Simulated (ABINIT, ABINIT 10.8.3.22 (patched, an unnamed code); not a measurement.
# Na2H6Pt (Fm-3m): G0W0 with ABINIT, start to end

Wanted: ground state, empty states, screening and self-energy for Na2H6Pt (Fm-3m).

Method: LDA and many-body steps on it, plane waves, in ABINIT 10.8.3.22 (patched build).

Most raw output is cut from this account.

### Step 1. The structure

The structure is cubic, space group Fm-3m (No. 225). The conventional cell has a = 7.259 Å, b = 7.259 Å, c = 7.259 Å, α = 90.00°, β = 90.00°, γ = 90.00°. Nearest to Na lie 12 H at 2.57 Å. Nearest to H lie 1 Pt at 1.64 Å and 4 H at 2.32 Å and 4 Na at 2.57 Å. Pt has 6 H at 1.64 Å nearest. Farther neighbours are not listed.

As a file:

```cif
data_structure
_symmetry_space_group_name_H-M 'Fm-3m'
_symmetry_Int_Tables_number 225
_cell_length_a 7.2586
_cell_length_b 7.2586
_cell_length_c 7.2586
_cell_angle_alpha 90.000
_cell_angle_beta 90.000
_cell_angle_gamma 90.000
_cell_volume 382.44
loop_
_atom_site_label
_atom_site_type_symbol
_atom_site_symmetry_multiplicity
_atom_site_Wyckoff_symbol
_atom_site_fract_x
_atom_site_fract_y
_atom_site_fract_z
_atom_site_occupancy
Na1 Na 8 c 0.25000 0.25000 0.75000 1
H1 H 24 e 0.00000 0.00000 0.77446 1
Pt1 Pt 4 a 0.00000 0.00000 0.00000 1
```

The cell and positions are those that the Materials Project relaxed with its own functionals (PBE, PBE+U or r2SCAN), kept fixed. Spin-orbit coupling is left out unless a step names it.

### Step 2. Ground state

This step: ABINIT 10.8.3.22 (patched build); DFT, LDA, plane waves, norm-conserving pseudopotentials.

The ground-state density comes first.

Input file run.abi:

```
acell 3*1.0 Angstrom
rprim 
  0.000000000000 3.629315950000 3.629315950000
  3.629315950000 0.000000000000 3.629315950000
  3.629315950000 3.629315950000 0.000000000000
ntypat 3
znucl 11 1 78
natom 9
typat 1 1 2 2 2 2 2 2 3
xred 
  0.750000000000 0.750000000000 0.750000000000
  0.250000000000 0.250000000000 0.250000000000
  0.774464350000 0.774464350000 0.225535650000
  0.225535650000 0.774464350000 0.225535650000
  0.774464350000 0.225535650000 0.225535650000
  0.225535650000 0.225535650000 0.774464350000
  0.774464350000 0.225535650000 0.774464350000
  0.225535650000 0.774464350000 0.774464350000
  0.000000000000 0.000000000000 0.000000000000
pp_dirpath "pseudos"
pseudos "Na.upf, H.upf, Pt.upf"
ecut 38
ngkpt 6 6 6
nshiftk 1
shiftk 0 0 0
kptopt 1
chksymbreak 0
nband 29
occopt 1
tolvrs 1e-10
nstep 60
prtwf 0
optforces 0
optstress 0
indata_prefix "in"
outdata_prefix "out"
tmpdata_prefix "tmp"
```

The run is started by

```sh
abinit run.abi > log
```

It took 2.5 min on 1 MPI rank of Arm Neoverse V1, shared host; peak memory 0.14 GiB.

Numbers from this step:

```
total energy               : -6135.9048 eV
gap                        : 3.300 eV
k of the valence top       : -0.1667, 0.1667, 0
k of the conduction bottom : 0.5, 0.5, 0
least direct gap           : 4.115 eV
```

The gap is indirect, with the least direct gap 0.81 eV higher.

### Step 3. Bands along the symmetry lines

Levels along a band path, at the cheap level, show where the edges lie and whether the meshes to come will hold them.

run.abi: that of step 2 with these lines changed.

```diff
@@ -22,14 +22,40 @@
 ecut 38
-ngkpt 6 6 6
-nshiftk 1
-shiftk 0 0 0
-kptopt 1
-chksymbreak 0
-nband 29
-occopt 1
-tolvrs 1e-10
-nstep 60
+iscf -2
+irdden 1
+kptopt 0
+nkpt 26
+kpt 
+  0.00000000 0.00000000 0.00000000
+  0.12500000 0.00000000 0.12500000
+  0.25000000 0.00000000 0.25000000
+  0.37500000 0.00000000 0.37500000
+  0.50000000 0.00000000 0.50000000
+  0.53125000 0.06250000 0.53125000
+  0.56250000 0.12500000 0.56250000
+  0.59375000 0.18750000 0.59375000
+  0.62500000 0.25000000 0.62500000
+  0.37500000 0.37500000 0.75000000
+  0.28125000 0.28125000 0.56250000
+  0.18750000 0.18750000 0.37500000
+  0.09375000 0.09375000 0.18750000
+  0.00000000 0.00000000 0.00000000
+  0.12500000 0.12500000 0.12500000
+  0.25000000 0.25000000 0.25000000
+  0.37500000 0.37500000 0.37500000
+  0.50000000 0.50000000 0.50000000
+  0.50000000 0.43750000 0.56250000
+  0.50000000 0.37500000 0.62500000
+  0.50000000 0.31250000 0.68750000
+  0.50000000 0.25000000 0.75000000
+  0.50000000 0.18750000 0.68750000
+  0.50000000 0.12500000 0.62500000
+  0.50000000 0.06250000 0.56250000
+  0.50000000 0.00000000 0.50000000
+istwfk *1
+nband 28
+nbdbuf 2
+tolwfr 1e-08
+nstep 40
 prtwf 0
-optforces 0
-optstress 0
+prtvol 0
 indata_prefix "in"
```

The run is started by

```sh
abinit run.abi > log
```

Wall time 1.8 min (1 MPI rank); peak memory 0.15 GiB.

Numbers from this step:

* gap: 3.283 eV
* k of the valence top: 0.1875, 0.1875, 0.375
* k of the conduction bottom: 0.5, 0, 0.5
* least direct gap: 4.115 eV

The gap is 3.283 eV, −0.017 eV from the run before at this level.

The electronic bands at the labelled points (eV, zero at the top of the highest filled band):

| point | band 18 | band 19 | band 20 | band 21 | band 22 | band 23 | band 24 | band 25 |
| --- | --- | --- | --- | --- | --- | --- | --- | --- |
| Γ | -1.52 | -0.25 | -0.25 | -0.25 | 5.58 | 7.25 | 7.25 | 8.20 |
| halfway | -1.47 | -0.95 | -0.51 | -0.51 | 4.61 | 7.17 | 7.33 | 7.53 |
| X | -1.34 | -1.34 | -0.83 | -0.83 | 3.28 | 6.65 | 7.97 | 8.60 |
| halfway | -1.35 | -1.30 | -0.98 | -0.75 | 3.52 | 6.79 | 7.52 | 8.49 |
| U | -1.36 | -1.25 | -1.17 | -0.53 | 4.05 | 6.71 | 7.20 | 8.23 |
| jump to K | -1.36 | -1.25 | -1.17 | -0.53 | 4.05 | 6.71 | 7.20 | 8.23 |
| halfway | -1.46 | -1.35 | -0.57 | 0.00 | 5.67 | 5.89 | 7.02 | 7.64 |
| Γ | -1.52 | -0.25 | -0.25 | -0.25 | 5.58 | 7.25 | 7.25 | 8.20 |
| halfway | -1.48 | -1.23 | -0.15 | -0.15 | 6.17 | 6.17 | 6.49 | 7.61 |
| L | -1.43 | -1.43 | -0.06 | -0.06 | 5.60 | 5.60 | 6.62 | 6.95 |
| halfway | -1.41 | -1.40 | -0.63 | -0.31 | 4.82 | 5.87 | 7.38 | 7.83 |
| W | -1.34 | -1.09 | -1.09 | -0.96 | 4.48 | 6.06 | 7.63 | 7.63 |
| halfway | -1.34 | -1.27 | -0.91 | -0.90 | 3.75 | 6.92 | 7.09 | 8.35 |
| X | -1.34 | -1.34 | -0.83 | -0.83 | 3.28 | 6.65 | 7.97 | 8.60 |

### Step 4. Empty states on the mesh, 2×2×2 mesh, 73 bands

The sums over transitions need many empty states on a uniform mesh; this step solves for them.

Input file run.abi:

```
acell 3*1.0 Angstrom
rprim 
  0.000000000000 3.629315950000 3.629315950000
  3.629315950000 0.000000000000 3.629315950000
  3.629315950000 3.629315950000 0.000000000000
ntypat 3
znucl 11 1 78
natom 9
typat 1 1 2 2 2 2 2 2 3
xred 
  0.750000000000 0.750000000000 0.750000000000
  0.250000000000 0.250000000000 0.250000000000
  0.774464350000 0.774464350000 0.225535650000
  0.225535650000 0.774464350000 0.225535650000
  0.774464350000 0.225535650000 0.225535650000
  0.225535650000 0.225535650000 0.774464350000
  0.774464350000 0.225535650000 0.774464350000
  0.225535650000 0.774464350000 0.774464350000
  0.000000000000 0.000000000000 0.000000000000
pp_dirpath "pseudos"
pseudos "Na.upf, H.upf, Pt.upf"
ecut 38
ngkpt 2 2 2
nshiftk 1
shiftk 0 0 0
kptopt 1
chksymbreak 0
iscf -2
irdden 1
istwfk *1
nband 73
nbdbuf 6
tolwfr 1e-09
nstep 60
prtvol 0
indata_prefix "in"
outdata_prefix "out"
tmpdata_prefix "tmp"
```

The run is started by

```sh
abinit run.abi > log
```

Wall time 42 s (1 MPI rank); peak memory 0.1 GiB.

Numbers from this step:

* gap: 3.341 eV
* k of the valence top: 0.5, 0, 0
* k of the conduction bottom: 0.5, 0.5, 0
* least direct gap: 4.115 eV
* k points computed: 3
* lowest point of the top converged band, above the valence top: 31.28 eV

On this mesh the gap is 3.341 eV. The earlier step found 3.300 eV, so this mesh misses an edge.

### Step 5. Screening, 2×2×2 mesh, 67 bands, screening to 98 eV

The RPA dielectric matrix is built and inverted for each q.

This step: RPA screening on LDA, plane waves, norm-conserving pseudopotentials.

run.abi: that of step 4 with these lines changed.

```diff
@@ -27,10 +27,11 @@
 chksymbreak 0
-iscf -2
-irdden 1
 istwfk *1
-nband 73
-nbdbuf 6
-tolwfr 1e-09
-nstep 60
-prtvol 0
+occopt 1
+irdwfk 1
+optdriver 3
+nband 67
+ecuteps 3.6
+inclvkb 2
+awtr 1
+symchi 1
 indata_prefix "in"
```

The run is started by

```sh
abinit run.abi > log
```

The job ended after 22 s (1 MPI rank; peak memory 0.37 GiB).

This step gave:

| Quantity | Value |
| --- | --- |
| ε∞ with local fields, on this mesh, along the program's q direction | 4.106 |
| the same without local fields | 5.08 |
| plasma frequency | 24.61 eV |
| plane waves in the screening matrix | 181 |

Local fields lower ε∞ by 19 %. On a Γ-centred mesh this coarse the value itself is usually too large, while a short band sum pulls it down.

### Step 6. Self-energy, 2×2×2 mesh, 67 bands, screening to 98 eV

The self-energy is evaluated for the states that the input lists, and the levels follow from it, in one-shot runs by the linearised quasiparticle equation.

This step: G0W0 on LDA, plane waves, norm-conserving pseudopotentials.

run.abi: that of step 5 with these lines changed.

```diff
@@ -30,8 +30,19 @@
 irdwfk 1
-optdriver 3
+optdriver 4
 nband 67
+gwcalctyp 0
+ecutsigx 38
+symsigma 1
+nkptgw 3
+kptgw 
+  0.5000000000 0.0000000000 0.0000000000
+  0.5000000000 0.5000000000 0.0000000000
+  0.0000000000 0.0000000000 0.0000000000
+bdgw 
+  20 23
+  20 23
+  19 24
 ecuteps 3.6
-inclvkb 2
-awtr 1
-symchi 1
+irdscr 1
+ppmodel 1
 indata_prefix "in"
```

The run is started by

```sh
abinit run.abi > log
```

Run time: 12 s. Hardware: 1 MPI rank; peak memory 0.34 GiB.

This step gave:

```yaml
g0w0_gap_on_the_points_computed: 5.478 eV
starting_gap_on_the_mesh: 3.341 eV
k_of_the_valence_top: 0.5, 0, 0
k_of_the_conduction_bottom: 0.5, 0.5, 0
z_at_the_valence_top: 0.817
z_at_the_conduction_bottom: 0.837
least_direct_g0w0_gap_on_the_computed_points: 6.345 eV
```

The gap on the mesh goes from 3.34 eV to 5.48 eV, a correction of +2.14 eV. The start differs from the 3.30 eV found before because the two sample other k points.

Limits: finite bands, cutoff and mesh; no spin polarisation; d states lean on the start; no spin-orbit coupling; coarse k mesh. v1 is the top filled band, c1 the lowest empty one. The levels before and after the correction (eV, zero at the valence-band top of each column):

|  | conduction bottom | valence top |
| --- | --- | --- |
| Kohn-Sham | 3.34 | 0.00 |
| G0W0 | 5.48 | 0.00 |

|  | level | energy (eV) |
| --- | --- | --- |
| Kohn-Sham | (0.5 0 0) v2-v1 | 0.000 |
| Kohn-Sham | (0.5 0 0) c1-c2 | 5.659 |
| Kohn-Sham | (0.5 0.5 0) v2-v1 | -0.774 |
| Kohn-Sham | (0.5 0.5 0) c1 | 3.341 |
| Kohn-Sham | (0.5 0.5 0) c2 | 6.704 |
| G0W0 | (0.5 0 0) v2-v1 | 0.000 |
| G0W0 | (0.5 0 0) c1-c2 | 8.002 |
| G0W0 | (0.5 0.5 0) v2-v1 | -0.867 |
| G0W0 | (0.5 0.5 0) c1 | 5.478 |
| G0W0 | (0.5 0.5 0) c2 | 8.933 |

### Step 7. Where the time went

Times are wall times on 1 MPI rank of Arm Neoverse V1, shared host, good to a factor of about two.

| step | time | share | memory (GiB) |
| --- | --- | --- | --- |
| ground state | 2.5 min | 45 % | 0.14 |
| bands along the symmetry lines | 1.8 min | 32 % | 0.15 |
| empty states on the mesh | 42 s | 13 % | 0.1 |
| screening | 22 s | 7 % | 0.37 |
| self-energy | 12 s | 4 % | 0.34 |

### Step 8. Outcome

```json
{
  "LDA gap": "3.28 eV, indirect",
  "G0W0 gap on the mesh": "5.48 eV",
  "G0W0 gap over the zone (rigid shift)": "5.42 eV",
  "GW settings": "2×2×2 mesh, 67 bands, screening to 98 eV, Godby-Needs plasmon pole",
  "known limits": "not at the basis limit; no spin polarisation; d states lean on the start; no spin-orbit coupling; coarse k mesh"
}
```

**Reading.** G0W0 moves the gap on the mesh from 3.34 eV to 5.48 eV (+2.14 eV), with Z of 0.82 and 0.84 at the edges. The mesh misses the band edges by 0.06 eV in all; a rigid shift gives 5.42 eV for the zone. Local fields lower the RPA ε∞ on this mesh from 5.08 to 4.11; a Γ-centred mesh this coarse tends to raise both, most where the direct gap is narrow, while a short band sum lowers them. Bands and cutoff are finite, so the gap is not at the basis limit. The miss can reach some tenths of an eV and take either sign; the mesh is an error of its own. A denser mesh or path gives a starting gap of 3.28 eV: the GW mesh misses a band edge, so its gaps are not the fundamental one. The 2×2×2 mesh is coarse for this cell, which bears on the long-range parts of exchange and screening. The runs have no spin polarisation. For a closed low-spin shell that is the natural state; where a d or f shell is open it is a constraint, and the gap is then not the crystal's own. With d states at the gap, one-shot GW leans hard on its start. The many-body steps are scalar-relativistic: spin-orbit coupling is not in them.

[Paths, hosts, dates, memory and timing lines, banners, echoed tables and standing remarks are left out of the program output.]

[Logs are printed without paths, hosts, clocks, repeated set-up lines and the standing remarks that a program may print on its own settings, such as how far it seeks lower states.]

[Runs of the session that timed out or met a known fault of the program may be left out.]

[Hosts, paths, dates, database ids (printed as entryN), source tags and the programs' standing remarks are cut or masked in the printed files.]

[G0W0 gaps are taken among the corrected bands and points alone; a level outside them can change the order at an edge.]

[Where the unnamed code stands beside ABINIT at settings called matched, ABINIT's density can come from a denser mesh and the files from another edition; pairs whose starting gaps differed by over 0.03 eV were left out, so agreement reads better than it is.]
